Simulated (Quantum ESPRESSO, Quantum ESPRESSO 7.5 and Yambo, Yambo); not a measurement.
# CsI (Pm-3m): G0W0 with Yambo, start to end

Wanted: ground state, empty states, screening and self-energy for CsI (Pm-3m).

Program: Quantum ESPRESSO 7.5 and Yambo 5.3.0. Level of theory: PBE and many-body steps on it, plane waves. Results are calculated unless marked as measured.

### 1. The structure

The structure is cubic, space group Pm-3m (No. 221). The conventional cell has a = 4.567 Å, b = 4.567 Å, c = 4.567 Å, α = 90.00°, β = 90.00°, γ = 90.00°. Nearest to Cs lie 8 I at 3.95 Å. Nearest to I lie 8 Cs at 3.95 Å. Farther neighbours and most contacts between anions are not listed.

The cell and positions come from the Crystallography Open Database and are kept as given unless a step says otherwise. Spin-orbit coupling is left out unless a step names it.

### 2. Ground state

This step: Quantum ESPRESSO 7.5; DFT, PBE, plane waves, norm-conserving pseudopotentials.

The ground-state density comes first.

File pw.in:

```
&control
  calculation = 'scf'
  prefix = 'x'
  outdir = 'o'
  pseudo_dir = 'pseudo'
/
&system
  ibrav = 0
  nat = 2
  ntyp = 2
  ecutwfc = 76.0
  nbnd = 22
  force_symmorphic = .true.
/
&electrons
  conv_thr = 1e-10
  electron_maxstep = 80
  mixing_beta = 0.5
/
ATOMIC_SPECIES
  Cs 132.91 Cs.upf
  I 126.9 I.upf
CELL_PARAMETERS angstrom
  4.5667000000 0.0000000000 0.0000000000
  0.0000000000 4.5667000000 0.0000000000
  0.0000000000 0.0000000000 4.5667000000
ATOMIC_POSITIONS crystal
  Cs 0.0000000000 0.0000000000 0.0000000000
  I 0.5000000000 0.5000000000 0.5000000000
K_POINTS automatic
  4 4 4 0 0 0
```

Launch:

```bash
> OMP_NUM_THREADS=1 mpirun -n 4 pw.x -nk 4 -in pw.in > pw.out
```

The log of the run:

```text
Program PWSCF v.7.5 starts

     This program is part of the open-source Quantum ESPRESSO suite
     for quantum simulation of materials; please cite
         "P. Giannozzi et al., J. Phys.:Condens. Matter 21 395502 (2009);
         "P. Giannozzi et al., J. Phys.:Condens. Matter 29 465901 (2017);
         "P. Giannozzi et al., J. Chem. Phys. 152 154105 (2020);
     in publications or presentations arising from this work. More details at
     Message from routine setup:
     using ibrav=0 with symmetry is DISCOURAGED, use correct ibrav instead

     G-vector sticks info

     bravais-lattice index     =            0
     lattice parameter (alat)  =       8.6298  a.u.
     unit-cell volume          =     642.6937 (a.u.)^3
     number of atoms/cell      =            2
     number of atomic types    =            2
     number of electrons       =        34.00
     number of Kohn-Sham states=           22
     kinetic-energy cutoff     =      76.0000  Ry
     charge density cutoff     =     304.0000  Ry
     scf convergence threshold =      1.0E-10
     mixing beta               =       0.5000
     number of iterations used =            8  plain     mixing
     Exchange-correlation= PBE
                           (   1   4   3   4   0   0   0)

     celldm(1)=   8.629812  celldm(2)=   0.000000  celldm(3)=   0.000000
     celldm(4)=   0.000000  celldm(5)=   0.000000  celldm(6)=   0.000000

     crystal axes: (cart. coord. in units of alat)
               a(1) = (   1.000000   0.000000   0.000000 )
               a(2) = (   0.000000   1.000000   0.000000 )
               a(3) = (   0.000000   0.000000   1.000000 )

     reciprocal axes: (cart. coord. in units 2 pi/alat)
               b(1) = (  1.000000  0.000000  0.000000 )
               b(2) = (  0.000000  1.000000  0.000000 )
               b(3) = (  0.000000  0.000000  1.000000 )
     Pseudo is Norm-conserving + core correction, Zval =  9.0
     Generated using ONCVPSP code by D. R. Hamann
     Using radial grid of 2414 points,  8 beta functions with:
     Pseudo is Norm-conserving + core correction, Zval = 25.0
     Generated using ONCVPSP code by D. R. Hamann
     Using radial grid of 1188 points,  8 beta functions with:
     Cs                9.00   132.91000     Cs( 1.00)
     I                25.00   126.90000     I ( 1.00)

     48 Sym. Ops., with inversion, found

   Cartesian axes

     site n.     atom                  positions (alat units)
         1        Cs     tau(   1) = (   0.0000000   0.0000000   0.0000000  )
         2        I      tau(   2) = (   0.5000000   0.5000000   0.5000000  )

     number of k points=    10
                       cart. coord. in units 2pi/alat
        k(    1) = (   0.0000000   0.0000000   0.0000000), wk =   0.0312500
        k(    2) = (   0.0000000   0.0000000   0.2500000), wk =   0.1875000
        k(    3) = (   0.0000000   0.0000000  -0.5000000), wk =   0.0937500
        k(    4) = (   0.0000000   0.2500000   0.2500000), wk =   0.3750000
        k(    5) = (   0.0000000   0.2500000  -0.5000000), wk =   0.3750000
        k(    6) = (   0.0000000  -0.5000000  -0.5000000), wk =   0.0937500
        k(    7) = (   0.2500000   0.2500000   0.2500000), wk =   0.2500000
        k(    8) = (   0.2500000   0.2500000  -0.5000000), wk =   0.3750000
        k(    9) = (   0.2500000  -0.5000000  -0.5000000), wk =   0.1875000
        k(   10) = (  -0.5000000  -0.5000000  -0.5000000), wk =   0.0312500

     Dense  grid:    57555 G-vectors     FFT dimensions: (  48,  48,  48)

     Initial potential from superposition of free atoms

     starting charge      33.9618, renormalised to      34.0000
     Starting wfcs are   18 randomized atomic wfcs +    4 random wfcs

     per-process dynamical memory:    42.1 Mb

     Self-consistent Calculation

     iteration #  1     ecut=    76.00 Ry     beta= 0.50

     Threshold (ethr) on eigenvalues was too large:
     Diagonalizing with lowered threshold

     total energy              =    -672.30520551 Ry
     estimated scf accuracy    <       0.02693173 Ry

     iteration #  2     ecut=    76.00 Ry     beta= 0.50

     total energy              =    -672.30858329 Ry
     estimated scf accuracy    <       0.00233740 Ry

     iteration #  3     ecut=    76.00 Ry     beta= 0.50

     total energy              =    -672.30906874 Ry
     estimated scf accuracy    <       0.00026370 Ry

     iteration #  4     ecut=    76.00 Ry     beta= 0.50

     total energy              =    -672.30913023 Ry
     estimated scf accuracy    <       0.00002995 Ry

     iteration #  5     ecut=    76.00 Ry     beta= 0.50

     total energy              =    -672.30913726 Ry
     estimated scf accuracy    <       0.00000044 Ry

     iteration #  6     ecut=    76.00 Ry     beta= 0.50

     total energy              =    -672.30913785 Ry
     estimated scf accuracy    <       0.00000007 Ry

     iteration #  7     ecut=    76.00 Ry     beta= 0.50

     total energy              =    -672.30913788 Ry
     estimated scf accuracy    <       0.00000003 Ry

     iteration #  8     ecut=    76.00 Ry     beta= 0.50

     End of self-consistent calculation

          k = 0.0000 0.0000 0.0000 (  7123 PWs)   bands (ev):

  -169.0729-115.9300-115.9300-115.9300 -38.3161 -38.3161 -38.3161 -38.3024
   -38.3024 -15.8789  -6.1663  -2.5761  -2.5761  -2.5761   4.4149   4.4149
     4.4149   8.3877   8.7083   8.7083  12.2976  12.2976

          k = 0.0000 0.0000 0.2500 (  7156 PWs)   bands (ev):

  -169.0729-115.9301-115.9300-115.9300 -38.3222 -38.3222 -38.3143 -38.3130
   -38.3060 -15.8666  -6.1714  -2.6524  -2.5446  -2.5446   3.5700   4.3416
     4.3416   9.0700   9.5056   9.9535  12.1772  12.1774

          k = 0.0000 0.0000-0.5000 (  7224 PWs)   bands (ev):

  -169.0730-115.9302-115.9302-115.9302 -38.3354 -38.3354 -38.3276 -38.3273
   -38.3177 -15.8543  -6.1799  -2.7128  -2.5125  -2.5125   2.9526   4.2650
     4.2650   9.7200  11.0037  11.2403  11.2602  12.4220

          k = 0.0000 0.2500 0.2500 (  7179 PWs)   bands (ev):

     [... further k-points ...]

     highest occupied, lowest unoccupied level (ev):     4.5004    8.3877

!    total energy              =    -672.30913788 Ry
     estimated scf accuracy    <          6.7E-11 Ry

     The total energy is the sum of the following terms:
     one-electron contribution =    -575.77653840 Ry
     hartree contribution      =     270.56019545 Ry
     xc contribution           =     -93.15830752 Ry
     ewald contribution        =    -273.93448741 Ry

     convergence has been achieved in   8 iterations

     XML data file, charge density, pseudopotentials, collected wavefunctions

=------------------------------------------------------------------------------=
   JOB DONE.
=------------------------------------------------------------------------------=
```

Elapsed: 6.2 s, on 4 MPI ranks of Arm Neoverse V2, shared host; peak memory 0.35 GiB; 24 s of CPU time.

This step gave:

```yaml
total_energy: -9147.2318 eV
gap: 3.887 eV
k_of_the_valence_top: 0, -0.5, -0.5
k_of_the_conduction_bottom: 0, 0, 0
least_direct_gap: 3.973 eV
```

The gap is indirect, with the least direct gap 0.09 eV higher.

### 3. Bands along the symmetry lines

Levels along a band path, at the cheap level, show where the edges lie and whether the meshes to come will hold them.

File pw.in:

```
&control
  calculation = 'bands'
  prefix = 'x'
  outdir = 'o'
  pseudo_dir = 'pseudo'
/
&system
  ibrav = 0
  nat = 2
  ntyp = 2
  ecutwfc = 76.0
  nbnd = 23
  force_symmorphic = .true.
/
&electrons
  conv_thr = 1e-9
  electron_maxstep = 80
  diago_full_acc = .true.
  diago_thr_init = 5e-6
/
ATOMIC_SPECIES
  Cs 132.91 Cs.upf
  I 126.9 I.upf
CELL_PARAMETERS angstrom
  4.5667000000 0.0000000000 0.0000000000
  0.0000000000 4.5667000000 0.0000000000
  0.0000000000 0.0000000000 4.5667000000
ATOMIC_POSITIONS crystal
  Cs 0.0000000000 0.0000000000 0.0000000000
  I 0.5000000000 0.5000000000 0.5000000000
K_POINTS crystal
  50
  0.00000000 0.00000000 0.00000000 1
  0.00000000 0.06250000 0.00000000 1
  0.00000000 0.12500000 0.00000000 1
  0.00000000 0.18750000 0.00000000 1
  0.00000000 0.25000000 0.00000000 1
  0.00000000 0.31250000 0.00000000 1
  0.00000000 0.37500000 0.00000000 1
  0.00000000 0.43750000 0.00000000 1
  0.00000000 0.50000000 0.00000000 1
  0.06250000 0.50000000 0.00000000 1
  0.12500000 0.50000000 0.00000000 1
  0.18750000 0.50000000 0.00000000 1
  0.25000000 0.50000000 0.00000000 1
  0.31250000 0.50000000 0.00000000 1
  0.37500000 0.50000000 0.00000000 1
  0.43750000 0.50000000 0.00000000 1
  0.50000000 0.50000000 0.00000000 1
  0.43750000 0.43750000 0.00000000 1
  0.37500000 0.37500000 0.00000000 1
  0.31250000 0.31250000 0.00000000 1
  0.25000000 0.25000000 0.00000000 1
  0.18750000 0.18750000 0.00000000 1
  0.12500000 0.12500000 0.00000000 1
  0.06250000 0.06250000 0.00000000 1
  0.00000000 0.00000000 0.00000000 1
  0.06250000 0.06250000 0.06250000 1
  0.12500000 0.12500000 0.12500000 1
  0.18750000 0.18750000 0.18750000 1
  0.25000000 0.25000000 0.25000000 1
  0.31250000 0.31250000 0.31250000 1
  0.37500000 0.37500000 0.37500000 1
  0.43750000 0.43750000 0.43750000 1
  0.50000000 0.50000000 0.50000000 1
  0.43750000 0.50000000 0.43750000 1
  0.37500000 0.50000000 0.37500000 1
  0.31250000 0.50000000 0.31250000 1
  0.25000000 0.50000000 0.25000000 1
  0.18750000 0.50000000 0.18750000 1
  0.12500000 0.50000000 0.12500000 1
  0.06250000 0.50000000 0.06250000 1
  0.00000000 0.50000000 0.00000000 1
  0.50000000 0.50000000 0.50000000 1
  0.50000000 0.50000000 0.43750000 1
  0.50000000 0.50000000 0.37500000 1
  0.50000000 0.50000000 0.31250000 1
  0.50000000 0.50000000 0.25000000 1
  0.50000000 0.50000000 0.18750000 1
  0.50000000 0.50000000 0.12500000 1
  0.50000000 0.50000000 0.06250000 1
  0.50000000 0.50000000 0.00000000 1
```

The log of the run:

```text
[banner, memory and clock lines left out]
Program PWSCF v.7.5 starts

     Atomic positions and unit cell read from directory:
     o/x.save/

     Message from routine setup:
     using ibrav=0 with symmetry is DISCOURAGED, use correct ibrav instead

     G-vector sticks info

     bravais-lattice index     =            0
     lattice parameter (alat)  =       8.6298  a.u.
     unit-cell volume          =     642.6937 (a.u.)^3
     number of atoms/cell      =            2
     number of atomic types    =            2
     number of electrons       =        34.00
     number of Kohn-Sham states=           23
     kinetic-energy cutoff     =      76.0000  Ry
     charge density cutoff     =     304.0000  Ry
     Exchange-correlation= PBE
                           (   1   4   3   4   0   0   0)

     celldm(1)=   8.629812  celldm(2)=   0.000000  celldm(3)=   0.000000
     celldm(4)=   0.000000  celldm(5)=   0.000000  celldm(6)=   0.000000

     crystal axes: (cart. coord. in units of alat)
               a(1) = (   1.000000   0.000000   0.000000 )
               a(2) = (   0.000000   1.000000   0.000000 )
               a(3) = (   0.000000   0.000000   1.000000 )

     reciprocal axes: (cart. coord. in units 2 pi/alat)
               b(1) = (  1.000000  0.000000  0.000000 )
               b(2) = (  0.000000  1.000000  0.000000 )
               b(3) = (  0.000000  0.000000  1.000000 )
     Pseudo is Norm-conserving + core correction, Zval =  9.0
     Generated using ONCVPSP code by D. R. Hamann
     Using radial grid of 2414 points,  8 beta functions with:
     Pseudo is Norm-conserving + core correction, Zval = 25.0
     Generated using ONCVPSP code by D. R. Hamann
     Using radial grid of 1188 points,  8 beta functions with:
     Cs                9.00   132.91000     Cs( 1.00)
     I                25.00   126.90000     I ( 1.00)

     48 Sym. Ops., with inversion, found

   Cartesian axes

     site n.     atom                  positions (alat units)
         1        Cs     tau(   1) = (   0.0000000   0.0000000   0.0000000  )
         2        I      tau(   2) = (   0.5000000   0.5000000   0.5000000  )

     number of k points=    50
                       cart. coord. in units 2pi/alat
        k(    1) = (   0.0000000   0.0000000   0.0000000), wk =   0.0400000
        k(    2) = (   0.0000000   0.0625000   0.0000000), wk =   0.0400000
        k(    3) = (   0.0000000   0.1250000   0.0000000), wk =   0.0400000
[...]
[... 38 further rows ...]
        k(   49) = (   0.5000000   0.5000000   0.0625000), wk =   0.0400000
        k(   50) = (   0.5000000   0.5000000   0.0000000), wk =   0.0400000

     Dense  grid:    57555 G-vectors     FFT dimensions: (  48,  48,  48)

     The potential is recalculated from file :
     o/x.save/charge-density

     Starting wfcs are   18 randomized atomic wfcs +    5 random wfcs

     Band Structure Calculation

     End of band structure calculation

          k = 0.0000 0.0000 0.0000 (  7123 PWs)   bands (ev):

  -169.0728-115.9300-115.9300-115.9300 -38.3161 -38.3161 -38.3161 -38.3024
   -38.3024 -15.8789  -6.1663  -2.5761  -2.5761  -2.5761   4.4149   4.4149
     4.4149   8.3877   8.7083   8.7084  12.2976  12.2976  12.2976

          k = 0.0000 0.0625 0.0000 (  7132 PWs)   bands (ev):

  -169.0728-115.9300-115.9300-115.9300 -38.3187 -38.3187 -38.3171 -38.3030
   -38.3029 -15.8780  -6.1666  -2.5825  -2.5737  -2.5737   4.3355   4.4094
     4.4094   8.4840   8.7317   8.7951  12.2786  12.2786  12.3152

          k = 0.0000 0.1250 0.0000 (  7140 PWs)   bands (ev):

  -169.0728-115.9300-115.9300-115.9300 -38.3175 -38.3175 -38.3158 -38.3107
   -38.3033 -15.8753  -6.1675  -2.6001  -2.5669  -2.5669   4.1274   4.3938
     4.3938   8.7352   8.8013   9.0558  12.2341  12.2341  12.3669

[...]
k = 0.5000 0.5000 0.0625 (  7204 PWs)   bands (ev):

  -169.0729-115.9301-115.9301-115.9301 -38.3345 -38.3286 -38.3286 -38.3177
   -38.3146 -15.8312  -5.9946  -2.9351  -2.9351  -2.4876   3.6306   3.6306
     4.4331   8.8443   9.5608  10.6506  10.6506  14.0833  14.0839

          k = 0.5000 0.5000 0.0000 (  7184 PWs)   bands (ev):

  -169.0729-115.9301-115.9301-115.9300 -38.3299 -38.3253 -38.3253 -38.3137
   -38.3085 -15.8320  -5.9983  -2.9392  -2.9392  -2.4732   3.6481   3.6481
     4.5003   8.7699   9.4446  10.6309  10.6309  14.0853  14.1163

     XML data file, pseudopotentials, collected wavefunctions
```

The job ended after 8.3 s (4 MPI ranks; peak memory 0.3 GiB).

Numbers from this step:

```yaml
gap: 3.887 eV
k_of_the_valence_top: 0.5, 0.5, 0
k_of_the_conduction_bottom: 0, 0, 0
least_direct_gap: 3.973 eV
```

The gap is 3.887 eV, as in the run before at this level.

The electronic bands at the labelled points (eV, zero at the top of the highest filled band):

| point | band 14 | band 15 | band 16 | band 17 | band 18 | band 19 | band 20 | band 21 |
| --- | --- | --- | --- | --- | --- | --- | --- | --- |
| Γ | -7.08 | -0.09 | -0.09 | -0.09 | 3.89 | 4.21 | 4.21 | 7.80 |
| halfway | -7.04 | -0.93 | -0.16 | -0.16 | 4.57 | 5.01 | 5.45 | 7.68 |
| X | -7.01 | -1.55 | -0.24 | -0.24 | 5.22 | 6.50 | 6.74 | 6.76 |
| halfway | -6.99 | -1.21 | -0.58 | -0.12 | 4.97 | 5.54 | 6.79 | 6.85 |
| M | -6.97 | -0.85 | -0.85 | 0.00 | 4.27 | 4.94 | 6.13 | 6.13 |
| halfway | -7.02 | -0.94 | -0.55 | -0.14 | 5.03 | 5.25 | 6.09 | 6.77 |
| Γ | -7.08 | -0.09 | -0.09 | -0.09 | 3.89 | 4.21 | 4.21 | 7.80 |
| halfway | -7.14 | -0.72 | -0.69 | -0.69 | 5.99 | 5.99 | 6.21 | 6.30 |
| R | -7.33 | -1.29 | -1.29 | -1.29 | 7.20 | 7.20 | 7.20 | 7.87 |
| halfway | -7.17 | -1.13 | -0.83 | -0.48 | 5.52 | 5.85 | 5.98 | 7.36 |
| X | -7.01 | -1.55 | -0.24 | -0.24 | 5.22 | 6.50 | 6.74 | 6.76 |
| jump to R | -7.33 | -1.29 | -1.29 | -1.29 | 7.20 | 7.20 | 7.20 | 7.87 |
| halfway | -7.16 | -1.08 | -1.08 | -0.74 | 5.38 | 6.39 | 6.45 | 6.45 |
| M | -6.97 | -0.85 | -0.85 | 0.00 | 4.27 | 4.94 | 6.13 | 6.13 |

(Part 1 of 3 ends here.)

[Paths, hosts, dates, memory and timing lines, banners, echoed tables and standing remarks are left out of the program output.]

[Logs are printed without paths, hosts, clocks, repeated set-up lines and the standing remarks that a program may print on its own settings, such as how far it seeks lower states.]

[Runs of the session that timed out or met a known fault of the program may be left out.]

[Hosts, paths, dates, database ids (printed as entryN), source tags and the programs' standing remarks are cut or masked in the printed files.]
